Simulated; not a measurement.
# From LDA to G0W0: ZrTiO4 (P2_12_12), part 2 of 2

Aim: the quasiparticle gap of ZrTiO4 (P2_12_12), starting from LDA.

LDA, then G0W0 on it, plane waves, PAW. Known limits of the many-body steps: finite bands, screening cutoff and k mesh; no spin-orbit coupling in G0W0.

So far. Step 2 (The LDA band structure): Over mesh and path the gap is 2.674 eV, direct, at k = Γ. The pressure in this cell is -8 GPa; the cell is kept.

In doubt: masses and optical values from hybrid runs of this build are listed as unsure (in some of the runs), which bears on the screening that GW takes from such a start.

## 3. The quasiparticle correction

G0W0 replaces the xc potential by a self-energy built once from the orbitals of the start. Levels are corrected in the window of bands that the input names, at points of the mesh.

This step: G0W0 on LDA, plane waves, PAW; PAW set soft_1.

The input, input.yaml:

```yaml
crystal:
  lattice:
    - [4.74274337, 0.0, 0.0]
    - [0.0, 5.10380047, 0.0]
    - [0.0, 0.0, 5.65073233]
  atoms:
    - { symbol: Zr, position: [0.0, 0.5, 0.42203222] }
    - { symbol: Zr, position: [0.5, 0.0, 0.57796778] }
    - { symbol: Ti, position: [0.0, 0.0, 0.07107427] }
    - { symbol: Ti, position: [0.5, 0.5, 0.92892573] }
    - { symbol: O, position: [0.73671485, 0.17688986, 0.87517424] }
    - { symbol: O, position: [0.76328515, 0.67688986, 0.12482576] }
    - { symbol: O, position: [0.23671485, 0.32311014, 0.12482576] }
    - { symbol: O, position: [0.26328515, 0.82311014, 0.87517424] }
    - { symbol: O, position: [0.28320287, 0.33981253, 0.64871139] }
    - { symbol: O, position: [0.21679713, 0.83981253, 0.35128861] }
    - { symbol: O, position: [0.78320287, 0.16018747, 0.35128861] }
    - { symbol: O, position: [0.71679713, 0.66018747, 0.64871139] }
kpoints:
  mp_grid: { grid: [4, 4, 4] }
hamiltonian:
  xc: lda
  pseudopotentials: { kind: paw, paw: { folder: soft_1 }, xc_functional: pbe }
scf:
  occupations: { method: fixed }
gw:
  n_empty_bands: 750
  ecut_chi: 180.0
  qp_bands: [v4, c4]
  qp_kpoints: band_edges
  screening: { model: contour_deformation }
```

Started as:

```console
dft run input.yaml --threads 3 --pin off --max-ram 92160MiB --backend cuda --events-out ev --progress --plain --runs-dir out --devices 1 --max-vram 13GiB
```

Numbers of over 12 decimals in the logs are rounded to 6 here.

The log of the run:

```text
GPUs: using 1 of 1 available (devices: 1).
[...]
GPU FFT provider: cuFFT
GPU libraries: cuBLAS 13.8.2, cuFFT 12.4.0, cuSOLVER 12.3.4
Crystal: 12 atoms, lattice volume = 136.782 Å³
Basis set: ecut = 420 eV, 2673 PW (Γ)
Bands: 60, of which v1, the nominal top of the filled ones, is band 48 counted from 1 (47 counted from 0)
Symmetry: 4 space group operations
[...]
k-points: 27 of 64 (time reversal used)
[...]
GPU buffer pool allocated for 46080 grid points (all kernels)
[...]
SCF iter   1: F=—  HF=-17517.800698 eV  |F-HF|=—  |Δ(HF+E_count)|=         —  Δρ=5.66e-2  dr2=4.52e0  ethr=3.10e-3  ⟨swp⟩=4.0  Hψ=4837  notcnv=0  defer=117
[...]
SCF iter  10: F=-17516.904554 eV  HF=-17516.904554 eV  |F-HF|=1.36e-9  |Δ(HF+E_count)|=   4.72e-9  Δρ=1.77e-6  dr2=3.29e-9  ethr=1.04e-10  ⟨swp⟩=9.9  Hψ=5245  notcnv=0
SCF 1 converged in 10 iterations: F = -17516.904554 eV  dr2 = 3.29e-9
[...]
NSCF: frozen V_eff on 27 k-points, pencils in batches of 32, up to order 240
the band table was solved once the SCF had ended and its energy, with any forces and stress, was formed, with the checks that follow a solve (5928 applications of the Hamiltonian). They found nothing against the state; the energy, forces and stress were not computed again (output.eigenvalues in the input reference)
[...]
NSCF: frozen V_eff on 27 k-points
G₀W₀ screening: q 1/27
[... further progress lines ...]
SCF converged after 10 iterations
Free energy (F): -17516.904554 eV
[...]
Internal energy: -17516.904554 eV  (E = F + TS)
E sigma→0 (E₀):  -17516.904554 eV
Fermi energy:    8.625369 eV
[...]
--- Band table (eV; the first three rows and the last of 27) ---
  k-point 0: bands = [... 44 lower, 8.1685, 8.3061, 8.5738, 8.6254, 11.2992, 11.6146, 11.6784, 12.1844, ... 8 higher]
  k-point 1: bands = [... 44 lower, 7.9477, 8.1289, 8.5455, 8.5693, 11.3331, 11.6961, 11.7923, 12.2293, ... 8 higher]
  k-point 2: bands = [... 44 lower, 7.7154, 7.7757, 8.4794, 8.5725, 11.3752, 11.8185, 11.9629, 12.1297, ... 8 higher]
  k-point 26: bands = [... 44 lower, 7.8840, 7.8840, 7.9130, 7.9130, 11.7871, 11.7871, 11.8280, 11.8280, ... 8 higher]
--- G₀W₀: contour deformation, 7 samples at zero and on the imaginary axis and 1 off it, 64 q-points, 750 empty bands' worth ---
  eigenvalues of the whole cell's RPA ε∞ on this k-mesh (on a slab, of 1 + 4πα/V) = 5.6776, 6.3172, 6.4526; static W/v taken at q = 0 is 0.161673
  gw.qp_kpoints: band_edges: 27 of 27 stored k-points solved, in 1 pass; an edge of the gap read off the rows below is read off those points alone
    ik  band        ε_KS         Σx   Σc(E_QP)       V_xc       Z   E_QP_lin       E_QP  E_QP is
     0    45      8.1685   -25.7043     4.1184   -21.2348  0.7274     7.8153     7.8174  root
     0    46      8.3061   -25.5390     4.4434   -20.6769  0.7232     7.8842     7.8875  root
     0    47      8.5738   -25.7151     4.5168   -20.7618  0.7269     8.1339     8.1373  root
     0    48      8.6254   -25.5599     4.3050   -20.9341  0.7169     8.3027     8.3046  root
     0    49     11.2992   -13.4207    -7.3838   -22.2361  0.7155    12.7798    12.7308  root
     0    50     11.6146   -13.7522    -7.3091   -22.4488  0.7093    13.0533    13.0022  root
     0    51     11.6784   -13.6582    -6.8968   -21.9220  0.7204    13.0889    13.0454  root
     0    52     12.1844   -14.4622    -7.4103   -23.2302  0.6946    13.6004    13.5421  root
     1    45      7.9477   -25.6664     4.2205   -21.0568  0.7285     7.5559     7.5586  root
     1    46      8.1289   -25.2950     4.3622   -20.5235  0.7230     7.7164     7.7196  root
     1    47      8.5455   -25.6306     4.4595   -20.7486  0.7248     8.1198     8.1230  root
     1    48      8.5693   -25.6092     4.3980   -20.8662  0.7169     8.2221     8.2243  root
     1    49     11.3331   -13.4722    -7.3704   -22.2685  0.7148    12.8081    12.7590  root
     1    50     11.6961   -14.0007    -7.2797   -22.6571  0.7065    13.1244    13.0728  root
     1    51     11.7923   -13.9411    -6.9420   -22.2546  0.7166    13.2091    13.1638  root
     1    52     12.2293   -14.5640    -7.3762   -23.2867  0.6928    13.6343    13.5758  root
     2    45      7.7154   -26.1568     4.5855   -21.1005  0.7272     7.2403     7.2446  root
     2    46      7.7757   -25.2382     4.4273   -20.4583  0.7135     7.4205     7.4232  root
     2    47      8.4794   -25.4949     4.4289   -20.7173  0.7152     8.1283     8.1307  root
     2    48      8.5725   -25.7144     4.4074   -20.8959  0.7251     8.1584     8.1614  root
     2    49     11.3752   -13.5383    -7.3755   -22.3359  0.7135    12.8467    12.7973  root
     2    50     11.8185   -14.3833    -7.2686   -23.0141  0.7013    13.2339    13.1807  root
     2    51     11.9629   -14.3789    -6.9585   -22.6957  0.7107    13.3678    13.3212  root
     2    52     12.1297   -13.5802    -7.1363   -22.0763  0.7112    13.5386    13.4895  root
     3    45      8.0267   -25.3397     4.1125   -20.8755  0.7242     7.6727     7.6750  root
     3    46      8.4389   -25.4167     4.4625   -20.5740  0.7185     8.0561     8.0588  root
     3    47      8.4811   -25.7582     4.4311   -20.9306  0.7234     8.0817     8.0846  root
     3    48      8.5003   -25.5296     4.2859   -20.8834  0.7225     8.1376     8.1399  root
     3    49     11.3840   -13.6678    -7.2275   -22.2964  0.7144    12.8325    12.7851  root
     3    50     11.5297   -13.5348    -7.2905   -22.2144  0.7115    12.9682    12.9188  root
     3    51     11.9054   -13.8759    -6.9302   -22.1552  0.7149    13.2996    13.2545  root
     3    52     12.1614   -14.2934    -7.2516   -22.9138  0.7022    13.5844    13.5300  root
     4    45      8.0403   -25.4472     4.4636   -20.5746  0.7201     7.6280     7.6313  root
     4    46      8.1688   -25.3896     4.4003   -20.6128  0.7180     7.7895     7.7923  root
     4    47      8.4273   -25.4939     4.3767   -20.7280  0.7226     8.0353     8.0380  root
     4    48      8.5227   -25.7173     4.4537   -20.8798  0.7211     8.1361     8.1388  root
     4    49     11.3878   -13.6622    -7.2202   -22.2844  0.7147    12.8372    12.7898  root
     4    50     11.6004   -13.7706    -7.2858   -22.4392  0.7087    13.0334    12.9832  root
     4    51     11.9422   -13.9443    -6.8938   -22.1869  0.7155    13.3360    13.2909  root
     4    52     12.2315   -14.4242    -7.3025   -23.0872  0.6980    13.6477    13.5920  root
[...]
25    49     11.7972   -13.6977    -7.4394   -22.5225  0.7060    13.2370    13.1827  root
    25    50     11.7972   -13.6977    -7.4394   -22.5225  0.7060    13.2370    13.1827  root
    25    51     11.8654   -13.7682    -7.1442   -22.2851  0.7123    13.2860    13.2380  root
    25    52     11.8654   -13.7682    -7.1442   -22.2851  0.7123    13.2860    13.2380  root
    26    45      7.8840   -25.3810     4.4002   -20.5806  0.7188     7.4806     7.4839  root
    26    46      7.8840   -25.3810     4.4002   -20.5806  0.7188     7.4806     7.4839  root
    26    47      7.9130   -25.1034     4.5007   -20.2091  0.7146     7.5162     7.5195  root
    26    48      7.9130   -25.1034     4.5007   -20.2091  0.7146     7.5162     7.5195  root
    26    49     11.7871   -13.7504    -7.4004   -22.5321  0.7062    13.2220    13.1684  root
    26    50     11.7871   -13.7504    -7.4004   -22.5321  0.7062    13.2220    13.1684  root
    26    51     11.8280   -13.7145    -7.1360   -22.2189  0.7124    13.2448    13.1964  root
    26    52     11.8280   -13.7145    -7.1360   -22.2189  0.7124    13.2448    13.1964  root
```

The job ended after 2.8 min (1 × NVIDIA H100 80GB HBM3 (shared by 6 runs) with 3 threads of AMD EPYC 7R13 (Zen 3), shared host; peak memory 4.5 GiB; 4.5 min of CPU time).

Numbers from this step:

* bands summed: 798
* RPA ε∞ on this mesh (eigenvalues): 5.678, 6.317, 6.453
* plane waves in the screening matrix: 761
* q-points in the mesh: 64
* G0W0 gap over the corrected points: 4.426 eV
* k of the valence top: 0, 0, 0
* k of the conduction bottom: 0, 0, 0
* starting gap on the mesh: 2.674 eV
* Z at the valence top: 0.7169
* Z at the conduction bottom: 0.7155
* least direct G0W0 gap over the corrected points: 4.426 eV

Over all 27 irreducible mesh points the G0W0 gap is 4.426 eV, direct, at k = Γ. The LDA gap of this run on the mesh is 2.674 eV. The two states that bound the G0W0 gap lie that far apart at the start, so the correction of the gap is 4.426 − 2.674 = +1.752 eV. The start of this run differs from the step before in mesh (6×4×4 and 4×4×4).

Labels follow the order of the start: v1 is the top filled band, c1 the lowest empty one; levels that stay degenerate share a row, the window can cut a multiplet, doubted levels are not marked in this list, bands outside the window were not corrected, and the list may be a part of the corrected levels. The levels before and after the correction (eV, zero at the valence-band top of each column):

|  | conduction bottom | valence top |
| --- | --- | --- |
| Kohn-Sham | 2.67 | 0.00 |
| G0W0 | 4.43 | 0.00 |

|  | level | occupation | energy (eV) |
| --- | --- | --- | --- |
| Kohn-Sham | Γ v4 | 2 | -0.457 |
| Kohn-Sham | Γ v3 | 2 | -0.319 |
| Kohn-Sham | Γ v2 | 2 | -0.052 |
| Kohn-Sham | Γ v1 | 2 | 0.000 |
| Kohn-Sham | Γ c1 | 0 | 2.674 |
| Kohn-Sham | Γ c2 | 0 | 2.989 |
| Kohn-Sham | Γ c3 | 0 | 3.053 |
| Kohn-Sham | Γ c4 | 0 | 3.559 |
| G0W0 | Γ v4 | 2 | -0.487 |
| G0W0 | Γ v3 | 2 | -0.417 |
| G0W0 | Γ v2 | 2 | -0.167 |
| G0W0 | Γ v1 | 2 | 0.000 |
| G0W0 | Γ c1 | 0 | 4.426 |
| G0W0 | Γ c2 | 0 | 4.698 |
| G0W0 | Γ c3 | 0 | 4.741 |
| G0W0 | Γ c4 | 0 | 5.237 |

The parts of the quasiparticle energy for the two states that bound the G0W0 gap, in eV on the run's own scale (QP = start + Σx + Σc − Vxc, with Σc at the quasiparticle energy):

| edge | k | band | start | Σx | Σc | Vxc | Z | QP |
| --- | --- | --- | --- | --- | --- | --- | --- | --- |
| valence top | Γ | 48 | 8.625 | −25.560 | 4.305 | −20.934 | 0.717 | 8.305 |
| conduction bottom | Γ | 49 | 11.299 | −13.421 | −7.384 | −22.236 | 0.716 | 12.731 |

## 4. Spin-orbit coupling in LDA

This run has two-component orbitals with spin-orbit coupling.

This step: DFT, LDA with spin-orbit coupling, plane waves, PAW; PAW set soft_1.

Edit input.yaml of step 3 so:

```diff
@@ -19,13 +19,26 @@
 kpoints:
-  mp_grid: { grid: [4, 4, 4] }
+  mp_grid: { grid: [6, 4, 4] }
+  band_path:
+    path:
+      - [0.0, 0.0, 0.0]
+      - [0.5, 0.0, 0.0]
+      - [0.5, 0.5, 0.0]
+      - [0.0, 0.5, 0.0]
+      - [0.0, 0.0, 0.5]
+      - [0.5, 0.0, 0.5]
+      - [0.5, 0.5, 0.5]
+      - [0.0, 0.5, 0.5]
+    npoints: 1
 hamiltonian:
   xc: lda
-  pseudopotentials: { kind: paw, paw: { folder: soft_1 }, xc_functional: pbe }
+  pseudopotentials: { kind: paw_fr, paw: { folder: soft_1 }, xc_functional: pbe }
 scf:
   occupations: { method: fixed }
-gw:
-  n_empty_bands: 750
-  ecut_chi: 180.0
-  qp_bands: [v4, c4]
-  qp_kpoints: band_edges
-  screening: { model: contour_deformation }
+  n_extra_bands: 16
+magnetization:
+  noncollinear: true
+  spin_orbit: true
+output:
+  eigenvalues: true
+  forces: true
+  stress: true
```

The log of the run:

```text
[...]
GPUs: using 1 of 1 available (devices: 1).
[...]
non-collinear run that drives no moment, with spin-orbit: no starting moment large enough to seed its density (crystal.atoms[].spin), no starting occupations that ask for one, no magnetisation constraint and no magnetic field, so the semilocal B_xc is pinned to zero
[...]
GPU FFT provider: cuFFT
GPU libraries: cuBLAS 13.8.2, cuFFT 12.4.0, cuSOLVER 12.3.4
Crystal: 12 atoms, lattice volume = 136.782 Å³
Basis set: ecut = 420 eV, 2673 PW (Γ)
Bands: 112, of which v1, the nominal top of the filled ones, is band 96 counted from 1 (95 counted from 0)
Symmetry: 4 space group operations + 4 with time reversal
[...]
k-points: 36 of 96 (time reversal used)
Projection manifold: j_resolved (fully-relativistic pseudo-atomic orbitals)
[...]
GPU buffer pool allocated for 46080 grid points (all kernels)
[...]
SCF iter   1: F=—  HF=-17519.587281 eV  |F-HF|=—  |Δ(HF+E_count)|=         —  Δρ=5.66e-2  dr2=4.52e0  dr2_m=0.00e0 (ungated)  ethr=3.10e-3  |M|=0.00e0 ∫|m|=0.00e0 μB  |m|>n=0.0e0 m-floor=0.0e0 τ_xc=0.0e0  β_m=0.30  ⟨swp⟩=3.1  Hψ=15656  notcnv=0  defer=364
[...]
spin=Noncollinear: Resta preconditioning applied to the charge; magnetization (m_x, m_y, m_z) channels mix plain (no charge-response kernel on spin).
[...]
site 10: m = (+0.0000, +0.0000, +0.0000) μB, |m| = 0.0000 μB  (R = 0.84 Å)
  site 11: m = (+0.0000, +0.0000, +0.0000) μB, |m| = 0.0000 μB  (R = 0.84 Å)
Free energy (F): -17518.693777 eV
[...]
Internal energy: -17518.693777 eV  (E = F + TS)
E sigma→0 (E₀):  -17518.693777 eV
Fermi energy:    8.625578 eV
[...]
--- Forces (eV/Å), atoms counted from 1 ---
  atom   1  Zr     0.00000000     0.00000000    -0.06287334
  atom   2  Zr     0.00000000    -0.00000000     0.06287334
  atom   3  Ti     0.00000000    -0.00000000    -0.04706585
  atom   4  Ti     0.00000000     0.00000000     0.04706585
  atom   5  O     -0.00390155    -0.03388658     0.13109361
  atom   6  O      0.00390155    -0.03388658    -0.13109361
  atom   7  O     -0.00390155     0.03388658    -0.13109361
  atom   8  O      0.00390155     0.03388658     0.13109361
  atom   9  O      0.06864834    -0.01643108    -0.04428113
  atom  10  O     -0.06864834    -0.01643108     0.04428113
  atom  11  O      0.06864834     0.01643108     0.04428113
  atom  12  O     -0.06864834     0.01643108    -0.04428113
  max |Σ_I F_I| component: 1.73e-17 eV/Å
--- Stress (GPa, compression-positive) ---
       -8.247118       0.000000       0.000000
        0.000000      -8.765944      -0.000000
        0.000000      -0.000000      -8.006816
  P = ⅓ Tr σ = -8.3400 GPa (-83.400 kbar)
--- Band table (eV; the first three rows and the last of 36) ---
  k-point 0: bands = [... 92 lower, 8.5740, 8.5740, 8.6256, 8.6256, 11.2993, 11.2993, 11.6136, 11.6136, ... 12 higher]
  k-point 1: bands = [... 92 lower, 8.5434, 8.5479, 8.5678, 8.5711, 11.3323, 11.3341, 11.6922, 11.6985, ... 12 higher]
  k-point 2: bands = [... 92 lower, 8.4795, 8.4795, 8.5726, 8.5726, 11.3753, 11.3753, 11.8180, 11.8180, ... 12 higher]
  k-point 35: bands = [... 92 lower, 7.9150, 7.9150, 7.9150, 7.9150, 11.7837, 11.7837, 11.7837, 11.7837, ... 12 higher]
[key lines of the parts left out:]
SCF converged after 9 iterations
Magnetization: |M| = 0.0000 μB,  M = (+0.0000, +0.0000, +0.0000) μB
```

Run time: 9 s. Hardware: 1 × NVIDIA H100 80GB HBM3 (shared by 6 runs) with 3 threads; peak memory 1.1 GiB; 12 s of CPU time.

This step gave:

* pressure: -8.340 GPa
* gap: 2.674 eV
* valence top at: Γ
* conduction bottom at: Γ
* least direct gap: 2.674 eV

Over mesh and listed points the gap is 2.674 eV, direct, at k = Γ. The pressure in this cell is -8 GPa; the cell is kept. LDA+SOC against LDA: 2.674 − 2.674 = +0.000 eV, with the same mesh, set of files (read in its fully relativistic form for the spin-orbit run) and cutoff, and both edges at the same k points. The spin-orbit run sees mesh and listed points alone, so its gap is an upper bound: the coupling can move an edge off these points, the more so as this crystal has no centre of inversion, and the change over the zone, its sign included where it is small, is not known.

## 5. The runs together

Each gap is the least one over the points named; times are wall times on shared hosts, not benchmarks. A G0W0 time includes the run's own self-consistent start. Runs with listed points see these and the mesh alone, so an edge that moves elsewhere is missed. Rows marked * are further runs, not shown as steps, whose inputs differ from the G0W0 step on the same start in the columns given; solver thresholds can differ too. Rows marked ? have an edge level that the program doubts.

| level | mesh | files, cutoff | bands summed, screening | points | gap (eV) | valence top | conduction bottom | least direct gap (eV) | time |
| --- | --- | --- | --- | --- | --- | --- | --- | --- | --- |
| LDA | 6×4×4 | soft_1 PAW, 420 eV | - | mesh and path | 2.674 | Γ | Γ | 2.674 | 15 s |
| LDA+SOC | 6×4×4 | soft_1 PAW, 420 eV | - | mesh and listed points | 2.674 | Γ | Γ | 2.674 | 9 s |
| G0W0@LDA*? | 4×4×4 | soft_1 PAW, 420 eV | 171, 54 eV | all 27 irreducible mesh points | 4.614 | Γ | Γ | 4.614 | 30 s |
| G0W0@LDA* | 4×4×4 | soft_1 PAW, 420 eV | 396, 108 eV | all 27 irreducible mesh points | 4.408 | Γ | Γ | 4.408 | 52 s |
| G0W0@LDA | 4×4×4 | soft_1 PAW, 420 eV | 798, 180 eV | all 27 irreducible mesh points | 4.426 | Γ | Γ | 4.426 | 2.8 min |
| G0W0@LDA* | 2×2×2 | soft_1 PAW, 420 eV | 396, 108 eV | all 8 irreducible mesh points | 4.410 | Γ | Γ | 4.410 | 15 s |
| G0W0@LDA* | 4×4×4 | soft_1 PAW, 420 eV | 396, 108 eV, plasmon pole | all 27 irreducible mesh points | 4.497 | Γ | Γ | 4.497 | 3.2 min |

## 6. Results

| Property | Result |
| --- | --- |
| LDA gap over mesh and path | 2.674 eV, direct, at k = Γ |
| G0W0@LDA gap over all 27 irreducible mesh points | 4.426 eV, direct, at k = Γ |
| LDA+SOC gap over mesh and listed points | 2.674 eV |
| GW settings | 4×4×4 mesh, 750 empty bands, screening to 180 eV, PAW set soft_1 files |
| known limits | finite bands, screening cutoff and k mesh; no spin-orbit coupling in G0W0 |

What this shows: Over all 27 irreducible mesh points the G0W0 gap is 4.426 eV, direct, at k = Γ. The LDA gap of this run on the mesh is 2.674 eV. The two states that bound the G0W0 gap lie that far apart at the start, so the correction of the gap is 4.426 − 2.674 = +1.752 eV. The valence state moves by 8.305 − 8.625 = −0.320 eV and the conduction state by 12.731 − 11.299 = +1.432 eV, on the run's own scale; how far single levels stand from their limit in bands is not shown. Both edges that LDA shows over mesh and path lie at k points where levels were corrected. Levels at other points were not corrected, so a lower G0W0 gap elsewhere in the zone is not ruled out. From 171 bands and 54 eV to 798 bands and 180 eV the gap moves by 4.426 − 4.614 = −0.188 eV (rung by rung 4.614, 4.408, 4.426 eV); bands and screening cutoff rise together, so their parts are not told apart. An edge row is in doubt in the run with 171 bands, so no limit is drawn and it is not known. With the 2×2×2 mesh in place of the 4×4×4 mesh and all else as in the G0W0@LDA row with 396 bands, the gap differs by 4.410 − 4.408 = +0.002 eV, and that of the start by 2.662 − 2.674 = −0.012 eV. With the plasmon pole model in place of the contour deformation model and all else as in the G0W0@LDA row with 396 bands, the gap differs by 4.497 − 4.408 = +0.089 eV. G0W0 on other starts in this series, not shown as steps and not all at these settings: 4.715 eV on HSE06 (4×4×4, soft_1 PAW, 396 bands, 108 eV) and 5.000 eV on PBE0 (4×4×4, soft_1 PAW, 396 bands, 108 eV). LDA+SOC against LDA: 2.674 − 2.674 = +0.000 eV, with the same mesh, set of files (read in its fully relativistic form for the spin-orbit run) and cutoff, and both edges at the same k points. The spin-orbit run sees mesh and listed points alone, so its gap is an upper bound: the coupling can move an edge off these points, the more so as this crystal has no centre of inversion, and the change over the zone, its sign included where it is small, is not known. What spin-orbit coupling does to the G0W0 levels was not computed, so no sum with the G0W0 gap is formed. The G0W0 runs are scalar-relativistic. G0W0@LDA runs of this series with other atomic data on the same mesh, not shown as steps, give 4.414 eV (hard PAW, 930 eV, 396 bands, screening to 108 eV; the table's row with the same empty bands and screening cutoff has 4.408 eV); where bands and cutoffs differ too, the part of the files is not isolated.

[Paths, hosts, dates, memory and timing lines, banners, echoed tables and standing remarks are left out of the program output.]

[Logs are printed without paths, hosts, clocks, repeated set-up lines and the standing remarks that a program may print on its own settings, such as how far it seeks lower states.]

[Runs of the session that timed out or met a known fault of the program may be left out.]

[Cells called generated may have been cut or substituted from an entry of the Crystallography Open Database or the Materials Project.]

[Hosts, paths, dates, database ids (printed as entryN), source tags and the programs' standing remarks are cut or masked in the printed files.]

[Where an RPA ε∞ is given, it is that of the G0W0 mesh and is not shown converged in it. Names of k-points follow the symmetry that the program found, which can be lower than the space group named. Band edges on a path are those of the sampled points; other points can move an edge, and change direct to indirect where valleys lie close.]

[Hybrid gaps are those of their k-mesh and are not shown converged in it.]
